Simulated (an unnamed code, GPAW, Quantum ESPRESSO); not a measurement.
# Monolayer GeS: surface electronic structure, part 8 of 9

Wanted: the bands by layer, the work function or ionisation potential, and valence spectra of monolayer GeS.

unnamed code, Quantum ESPRESSO 7.5 and GPAW 26.7.0; DFT, LDA, plane-wave PAW, default files, scalar-relativistic (the session's first sound run).

So far. Step 2 (The crystal that the slab is cut from): At this lattice the functional leaves a pressure of -3.4 GPa, which narrows the bands against the functional's own equilibrium. Step 4 (Layer-resolved bands, DOS and potential): The largest force component on a free atom is 0.023 eV/Å, so the atoms are at rest for these settings too.

### 10. GPAW with atomic orbitals

This step: DFT, LDA, PAW datasets of GPAW, numerical atomic orbitals (LCAO), scalar-relativistic (GPAW 26.7.0).

An atomic-orbital basis pays off in large cells; this run shows what it costs in accuracy.

File run.py:

```python
import json
import numpy as np
from ase import Atoms
from ase.parallel import paropen
from gpaw import GPAW, PW, FermiDirac, Mixer, MixerDif, setup_paths

atoms = Atoms(['Ge', 'S', 'S', 'Ge'],
              cell=[[3.861751, 0.0, 0.0], [0.0, 3.868238, 0.0], [0.0, 0.0, 17.470353]],
              scaled_positions=[[0.75, 0.5, 0.566595], [0.25, 0.0, 0.566595], [0.75, 0.5, 0.433405], [0.25, 0.0, 0.433405]],
              pbc=(True, True, True))
params = dict(mode='lcao',
              xc='LDA',
              kpts={'size': (8, 8, 1), 'gamma': True},
              occupations=FermiDirac(0.02),
              nbands=-8,
              maxiter=200,
              txt='gs.txt',
              basis='dzp',
              h=0.2,
              mixer=Mixer(0.05, 8, 80))
atoms.calc = calc = GPAW(**params)
atoms.get_potential_energy()
ef = calc.get_fermi_level()
nk, ns = len(calc.get_ibz_k_points()), calc.get_number_of_spins()
out = dict(free=atoms.get_potential_energy(force_consistent=True), ef=ef, nel=calc.get_number_of_electrons(), cell=atoms.cell[:], frac=atoms.get_scaled_positions(wrap=False),
           eig=[[calc.get_eigenvalues(k, s) for k in range(nk)] for s in range(ns)], forces=atoms.get_forces(apply_constraint=False))
out['v'] = calc.get_electrostatic_potential().mean(axis=(0, 1))
out['site_potential'] = calc.get_atomic_electrostatic_potentials()
dos = calc.dos(shift_fermi_level=False)
e = ef + np.arange(-30, 12, 0.05)
out['e'], out['dos'] = e - ef, dos.raw_dos(e, width=0.12)
kpts = [[0.5, 0.0, 0.0], [0.458333, 0.0, 0.0], [0.416667, 0.0, 0.0], [0.375, 0.0, 0.0], ..., [0.5, 0.041667, 0.0]]  # list cut here
bands = calc.fixed_density(kpts=kpts, symmetry='off', txt='bands.txt')
out['band_e'] = [[bands.get_eigenvalues(k, s) for k in range(len(kpts))] for s in range(ns)]
bands.write('bands.gpw', mode='all')
with paropen('out.json', 'w') as f:
    json.dump(out, f, default=lambda a: a.tolist())
```

On the command line:

```
OMP_NUM_THREADS=1 mpirun -n 4 gpaw python run.py > run.log
```

The log of the run:

```text
__  _  _
 | _ |_)|_||  |
 |__||  | ||/\| - 26.7.0

units:  Angstrom and eV
cores:  4
OpenMP: True

Versions:

Paths:

Git-hashes:

OMP_NUM_THREADS: 1

Environment variables:
  GPAW_CPUPY:          False
  GPAW_DEBUG:          False
  GPAW_MPI_BACKEND:    cgpaw
  GPAW_MPI_OPTIONS:    None
  GPAW_NO_C_EXTENSION: False
  GPAW_NO_GPU_MPI:     False
  GPAW_TRACE:          False
  GPAW_USE_GPUS:       False

Input parameters:
  mode=LCAO(),
  basis={'default': 'dzp'},
  h=0.2,
  kpts=MonkhorstPack(size=(8, 8, 1), gamma=True),
  maxiter=200,
  mixer=Pulay(name='pulay', nmaxold=8, beta=0.05, weight=80, sigma=0.015, g_ss=None),
  nbands=-8,
  occupations=Occupations(name='fermi-dirac', width=0.02, fixmagmom=False),
  xc=XC(name='LDA')
   .--------.
  /|        |
 * |        |
 | |        |
 | |        |
 | |        |
 | |        |
 | |        |
 | |        |
 | |        |
 | |     Ge |
 | S        |
 | |        |
 | |     S  |
 | Ge       |
 | |        |
 | |        |
 | |        |
 | |        |
 | |        |
 | |        |
 | .--------.
 |/        /
 *--------*

Atoms  # Å, Bohr magnetons
|   | symbol |        x |        y |        z |    initial magnetic moments |
|---|--------|----------|----------|----------|-----------------------------|
| 0 |     Ge | 2.896313 | 1.934119 | 9.898615 | ( 0.0000,  0.0000,  0.0000) |
| 1 |      S | 0.965438 | 0.000000 | 9.898615 | ( 0.0000,  0.0000,  0.0000) |
| 2 |      S | 2.896313 | 1.934119 | 7.571738 | ( 0.0000,  0.0000,  0.0000) |
| 3 |     Ge | 0.965438 | 0.000000 | 7.571738 | ( 0.0000,  0.0000,  0.0000) |

Unit cell  # Å
| periodic |        x |        y |         z |   lengths |    angles |
|----------|----------|----------|-----------|-----------|-----------|
|      yes | 3.861751 | 0.000000 |  0.000000 |  3.861751 | 90.000000 |
|      yes | 0.000000 | 3.868238 |  0.000000 |  3.868238 | 90.000000 |
|      yes | 0.000000 | 0.000000 | 17.470353 | 17.470353 | 90.000000 |

Number of symmetries: 2
Symmetry operations  # r_c * U_cc + t_c -> r_c
|   | kind |            matrix            |
|---|------|------------------------------|
| 0 |  E   |  1, 0, 0,  0, 1, 0,  0, 0, 1 |
| 1 |  σ   |  1, 0, 0,  0,-1, 0,  0, 0, 1 |

BZ-sampling:
  Number of BZ points: 64
  Number of IBZ points: 25

  Monkhorst-Pack size: [8, 8, 1]
  Monkhorst-Pack shift: [0.0625, 0.0625, 0.0]

K-points  # in reciprocal-cell coordinates
|     |                                coordinates |     weight |
|-----|--------------------------------------------|------------|
|   0 | (  0.00000000,   0.00000000,   0.00000000) | 0.01562500 |
|   1 | (  0.00000000,   0.12500000,   0.00000000) | 0.03125000 |
|   2 | (  0.00000000,   0.25000000,   0.00000000) | 0.03125000 |
|   3 | (  0.00000000,   0.37500000,   0.00000000) | 0.03125000 |
|   4 | (  0.00000000,   0.50000000,   0.00000000) | 0.01562500 |
|   5 | (  0.12500000,   0.00000000,   0.00000000) | 0.03125000 |
|   6 | (  0.12500000,   0.12500000,   0.00000000) | 0.06250000 |
|   7 | (  0.12500000,   0.25000000,   0.00000000) | 0.06250000 |
|   8 | (  0.12500000,   0.37500000,   0.00000000) | 0.06250000 |
|   9 | (  0.12500000,   0.50000000,   0.00000000) | 0.03125000 |
| ... |                                            |            |
|  24 | (  0.50000000,   0.50000000,   0.00000000) | 0.01562500 |

basis functions: 52
Spin-components: 1 (collinear spins)
Bands:           18
Projectors:      20
Spin-degeneracy: 2
Datatype:        <class 'complex'>

  Storage: CPU
  Wave functions: 374_400 bytes (93_600 per core)

Parallelization:
  kpt:    4
  domain: 1
  band:   1

Density:
  Valence electrons: 20.0
  Components: 1
  Grid points: [20 20 88]
  Charge: 0.0  # |e|

Potential:
  Grid points: [20 20 88]

species:
  Ge:
    name:    Germanium
    Z:       32.0
    valence: 4
    core:    28
    charge:  0.0  # [|e|]
    file:    Ge.LDA.gz
    compensation charges:
      type: gauss
      rc: 0.32  # [Å]
      lmax: 2
    cutoffs:
      filter: 1.77  # [Å]
      core: 3.42  # [Å]
    projectors
    | kind |    occ | energy [eV] | rcut [Å] |
    |------|--------|-------------|----------|
    |   4s |  2.000 |     -11.940 |    1.005 |
    |   4p |  2.000 |      -4.047 |    1.005 |
    |    s |        |      15.272 |    1.005 |
    |    p |        |      23.164 |    1.005 |
    |    d |        |       0.000 |    1.005 |

    LCAO basis set for Ge:
      Name: dzp
      File: Ge.dzp.basis.gz
      Number of radial functions: 5
      Number of spherical harmonics: 13
        l=0, rc=6.6406 Bohr: 4s-sz confined orbital
        l=1, rc=8.9688 Bohr: 4p-sz confined orbital
        l=0, rc=3.7500 Bohr: 4s-dz split-valence wave
        l=1, rc=5.3281 Bohr: 4p-dz split-valence wave
        l=2, rc=8.9688 Bohr: d-type Gaussian polarization
      Number of RI-basis functions 0

  S:
    name:    Sulfur
    Z:       16.0
    valence: 6
    core:    10
    charge:  0.0  # [|e|]
    file:    S.LDA.gz
    compensation charges:
      type: gauss
      rc: 0.24  # [Å]
      lmax: 2
    cutoffs:
      filter: 1.77  # [Å]
      core: 1.66  # [Å]
    projectors
    | kind |    occ | energy [eV] | rcut [Å] |
    |------|--------|-------------|----------|
    |   3s |  2.000 |     -17.278 |    0.974 |
    |   3p |  4.000 |      -7.106 |    0.979 |
    |    s |        |       9.933 |    0.974 |
    |    p |        |      20.105 |    0.979 |
    |    d |        |       0.000 |    0.900 |

    LCAO basis set for S:
      Name: dzp
      File: S.dzp.basis.gz
      Number of radial functions: 5
      Number of spherical harmonics: 13
        l=0, rc=5.5156 Bohr: 3s-sz confined orbital
        l=1, rc=6.9375 Bohr: 3p-sz confined orbital
        l=0, rc=3.0469 Bohr: 3s-dz split-valence wave
        l=1, rc=3.9375 Bohr: 3p-dz split-valence wave
        l=2, rc=6.9375 Bohr: d-type Gaussian polarization
      Number of RI-basis functions 0

Reference energy: -135684.803315  # eV

eigensolver:
  <gpaw.new.lcao.eigensolver.LCAOEigensolver object at 0x14fa18607dd0>
density mixing:
  Pulay-Mixer
  Linear mixing parameters: 0.05
  Old densities: 8
  Fourier metric: weight=80, sigma=0.015

occupation numbers:
  Fermi-Dirac:
    width: 0.0200  # eV

FastPoissonSolver using
    Stencil: 6*3+1=19 point O(h^6) finite-difference Laplacian
    FFT axes: [np.int64(0), np.int64(1), np.int64(2)]
    FST axes: []

xc functional:
  name: None
interpolation: tri-quintic # 5. degree polynomial

   .--------.
  /|        |
 * |        |
 | |        |
 | |        |
[...]
| |        |
 | |     Ge |
 | S        |
 | |        |
 | |     S  |
 | Ge       |
[...]
Unit cell  # Å
| periodic |        x |        y |         z |   lengths |    angles |
|----------|----------|----------|-----------|-----------|-----------|
|      yes | 3.861751 | 0.000000 |  0.000000 |  3.861751 | 90.000000 |
|      yes | 0.000000 | 3.868238 |  0.000000 |  3.868238 | 90.000000 |
|      yes | 0.000000 | 0.000000 | 17.470353 | 17.470353 | 90.000000 |

Number of symmetries: 2
Symmetry operations  # r_c * U_cc + t_c -> r_c
|   | kind |            matrix            |
|---|------|------------------------------|
| 0 |  E   |  1, 0, 0,  0, 1, 0,  0, 0, 1 |
| 1 |  σ   |  1, 0, 0,  0,-1, 0,  0, 0, 1 |

BZ-sampling:
  Number of BZ points: 64
  Number of IBZ points: 25

  Monkhorst-Pack size: [8, 8, 1]
  Monkhorst-Pack shift: [0.0625, 0.0625, 0.0]

K-points  # in reciprocal-cell coordinates
|     |                                coordinates |     weight |
|-----|--------------------------------------------|------------|
|   0 | (  0.00000000,   0.00000000,   0.00000000) | 0.01562500 |
|   1 | (  0.00000000,   0.12500000,   0.00000000) | 0.03125000 |
|   2 | (  0.00000000,   0.25000000,   0.00000000) | 0.03125000 |
|   3 | (  0.00000000,   0.37500000,   0.00000000) | 0.03125000 |
|   4 | (  0.00000000,   0.50000000,   0.00000000) | 0.01562500 |
|   5 | (  0.12500000,   0.00000000,   0.00000000) | 0.03125000 |
|   6 | (  0.12500000,   0.12500000,   0.00000000) | 0.06250000 |
|   7 | (  0.12500000,   0.25000000,   0.00000000) | 0.06250000 |
|   8 | (  0.12500000,   0.37500000,   0.00000000) | 0.06250000 |
|   9 | (  0.12500000,   0.50000000,   0.00000000) | 0.03125000 |
| ... |                                            |            |
|  24 | (  0.50000000,   0.50000000,   0.00000000) | 0.01562500 |

basis functions: 52
Spin-components: 1 (collinear spins)
Bands:           18
Projectors:      20
Spin-degeneracy: 2
Datatype:        <class 'complex'>

  Storage: CPU
  Wave functions: 374_400 bytes (93_600 per core)

Parallelization:
  kpt:    4
  domain: 1
  band:   1

Density:
  Valence electrons: 20.0
  Components: 1
  Grid points: [20 20 88]
  Charge: 0.0  # |e|

Potential:
  Grid points: [20 20 88]

species:
  Ge:
    name:    Germanium
    Z:       32.0
    valence: 4
    core:    28
    charge:  0.0  # [|e|]
    file:    Ge.LDA.gz
    compensation charges:
      type: gauss
      rc: 0.32  # [Å]
      lmax: 2
    cutoffs:
      filter: 1.77  # [Å]
      core: 3.42  # [Å]
    projectors
    | kind |    occ | energy [eV] | rcut [Å] |
    |------|--------|-------------|----------|
    |   4s |  2.000 |     -11.940 |    1.005 |
    |   4p |  2.000 |      -4.047 |    1.005 |
    |    s |        |      15.272 |    1.005 |
    |    p |        |      23.164 |    1.005 |
    |    d |        |       0.000 |    1.005 |

    LCAO basis set for Ge:
      Name: dzp
      File: Ge.dzp.basis.gz
      Number of radial functions: 5
      Number of spherical harmonics: 13
        l=0, rc=6.6406 Bohr: 4s-sz confined orbital
        l=1, rc=8.9688 Bohr: 4p-sz confined orbital
        l=0, rc=3.7500 Bohr: 4s-dz split-valence wave
        l=1, rc=5.3281 Bohr: 4p-dz split-valence wave
        l=2, rc=8.9688 Bohr: d-type Gaussian polarization
      Number of RI-basis functions 0

  S:
    name:    Sulfur
    Z:       16.0
    valence: 6
    core:    10
    charge:  0.0  # [|e|]
    file:    S.LDA.gz
    compensation charges:
      type: gauss
      rc: 0.24  # [Å]
      lmax: 2
    cutoffs:
      filter: 1.77  # [Å]
      core: 1.66  # [Å]
    projectors
    | kind |    occ | energy [eV] | rcut [Å] |
    |------|--------|-------------|----------|
    |   3s |  2.000 |     -17.278 |    0.974 |
    |   3p |  4.000 |      -7.106 |    0.979 |
    |    s |        |       9.933 |    0.974 |
    |    p |        |      20.105 |    0.979 |
    |    d |        |       0.000 |    0.900 |

    LCAO basis set for S:
      Name: dzp
      File: S.dzp.basis.gz
      Number of radial functions: 5
      Number of spherical harmonics: 13
        l=0, rc=5.5156 Bohr: 3s-sz confined orbital
        l=1, rc=6.9375 Bohr: 3p-sz confined orbital
        l=0, rc=3.0469 Bohr: 3s-dz split-valence wave
        l=1, rc=3.9375 Bohr: 3p-dz split-valence wave
        l=2, rc=6.9375 Bohr: d-type Gaussian polarization
      Number of RI-basis functions 0

Reference energy: -135684.803315  # eV

eigensolver:
  <gpaw.new.lcao.eigensolver.LCAOEigensolver object at 0x14fa1889ba10>
density mixing:
  Pulay-Mixer
  Linear mixing parameters: 0.05
  Old densities: 8
  Fourier metric: weight=80, sigma=0.015

occupation numbers:
  Fermi-Dirac:
    width: 0.0200  # eV

FastPoissonSolver using
    Stencil: 6*3+1=19 point O(h^6) finite-difference Laplacian
    FFT axes: [np.int64(0), np.int64(1), np.int64(2)]
    FST axes: []

xc functional:
  name: None
interpolation: tri-quintic # 5. degree polynomial

convergence criteria:
- Maximum [total energy] change in last 3 cyles: 0.0005 eV / valence electron
- Maximum integral of absolute [dens]ity change: 0.0001 electrons / valence electron
- Maximum integral of absolute [eigenst]ate change: 4e-08 eV^2 / valence electron
maximum number of iterations: 200

SCF iterations
|iter     |      energy | eigst |  dens |
|---------|-------------|-------|-------|
|iter:   1|  -19.813829 |      c|       |
|iter:   2|  -19.784187 |      c| -1.18 |
|iter:   3|  -19.681502 |      c| -1.21 |
|iter:   4|  -19.668256 |      c| -1.54 |
|iter:   5|  -19.668024 |      c| -2.15 |
|iter:   6|  -19.667431c|      c| -2.39 |
|iter:   7|  -19.667434c|      c| -3.49 |
|iter:   8|  -19.667429c|      c| -3.41 |
|iter:   9|  -19.667428c|      c| -3.90 |
|iter:  10|  -19.667428c|      c| -4.63c|

Converged in 10 steps
Energy contributions relative to reference atoms: (reference = -135684.803315)

Energy contributions:
  Kinetic:          31.815518
  Coulomb:         -30.970850
  Zero:              0.000062
  External:          0.000000
  Xc:              -20.512159
  Entropy:          -0.000000
  Spinorbit:         0.000000
  ----------------------------
  Free energy:     -19.667428
  Extrapolated:    -19.667428

dipole moment: (-0.000000, -25.154334, 0.000000)  # |e|*Ang

Fermi level: -0.914
Eigenvalues  # (at kpt = [0.000, 0.000, 0.000])
| band index |      eig [eV] | occ [0-2] |
|------------|---------------|-----------|
|          0 |       -16.197 |     2.000 |
|        ... |               |           |
|          2 |        -9.167 |     2.000 |
|          3 |        -7.108 |     2.000 |
|          4 |        -5.517 |     2.000 |
|          5 |        -5.496 |     2.000 |
|          6 |        -5.474 |     2.000 |
|          7 |        -3.671 |     2.000 |
|          8 |        -3.654 |     2.000 |
|          9 |        -2.179 |     2.000 |
|         10 |         0.377 |     0.000 |
|         11 |         2.987 |     0.000 |
|         12 |         2.992 |     0.000 |
|         13 |         4.241 |     0.000 |
|         14 |         4.505 |     0.000 |
|         15 |         4.512 |     0.000 |
|         16 |         6.561 |     0.000 |
|         17 |         6.984 |     0.000 |

Gap: 1.174 eV
Transition (v -> c):
  (s=0, k=3, n=9, [0.00, 0.38, 0.00]) -> (s=0, k=15, n=10, [0.38, 0.00, 0.00])
Direct/indirect transitions are different
Direct gap: 1.185 eV
Transition at: (s=0, k=15, n=9, [0.38, 0.00, 0.00])

Forces  # eV/Ang
|       x |       y |        z |
|---------|---------|----------|
| 0.00000 | 0.00000 |  0.35918 |  # Ge   0
| 0.00000 | 0.00000 |  0.23967 |  # S    1
| 0.00000 | 0.00000 | -0.23967 |  # S    2
| 0.00000 | 0.00000 | -0.35918 |  # Ge   3


Max RSS: 278.680  # MiB
```

This step gave:

* free energy: -19.67 eV
* Fermi energy: -0.9137 eV
* gap on the k-mesh: 1.174 eV
* ionisation potential, upper face: 4.891 eV
* upper vacuum level less the lowest empty level (Kohn–Sham affinity): 3.717 eV
* ionisation potential, lower face: 4.891 eV

A(k,E), total over k along the path and E. Zero: valence-band maximum.

Ten even steps from '_' (0.0 eV⁻¹) to '@' (4.8 eV⁻¹), each cell a mean:
```
++..::--__==______::::::--__==****==..==__________==..**++**
__--++__--..________==__--++....--__==____________::::__==__
__==--++--__________..**--++..==__::::______________==__::::
%%::::++--------------====..##==__==__________________==__**
**====..________________--==******..__________________--****
__::..____________________::____..______________________..__
____________________________________________________________
__::--__________________::--..______________________________
++..__--....------::..--..__==**==______________________****
..----==++::..____..++==----::__----__________________++..__
____......--..____::........______--::______________==..____
==--::------******==----::--==::____==++----------**--____--
----__________..__________::--++++::..::==========....::**==
++==**--______________::**++==++--++**==__________++**++--**
::--::==**--..____::++==::--::::**..__--++..__..**..__--++..
____::----##@@@@@@%%==--::________==____..****++____..==____
________......____....____________..--______________==______
____________________________________----__________++..______
____________..--::____________________--::______==..________
__________--::__..--..__________________==**==**::__________
________::__________::____________________..--______________
______::..____________::____________________..______________
```
Columns: k along the path (Å⁻¹) from 0 to 3.25; rows upwards: E (eV) from -7.06 to 3.64.

(Continued in part 9 of 9.)

[Logs are printed without paths, hosts, clocks, repeated set-up lines and the standing remarks that a program may print on its own settings, such as how far it seeks lower states.]

[Hosts, paths, dates, database ids (printed as entryN), source tags and the programs' standing remarks are cut or masked in the printed files.]

[Maps of the electrostatic potential energy from the unnamed code leave out the sawtooth potential of an applied field or a dipole correction, so their vacuum need not be flat; work functions include it.]
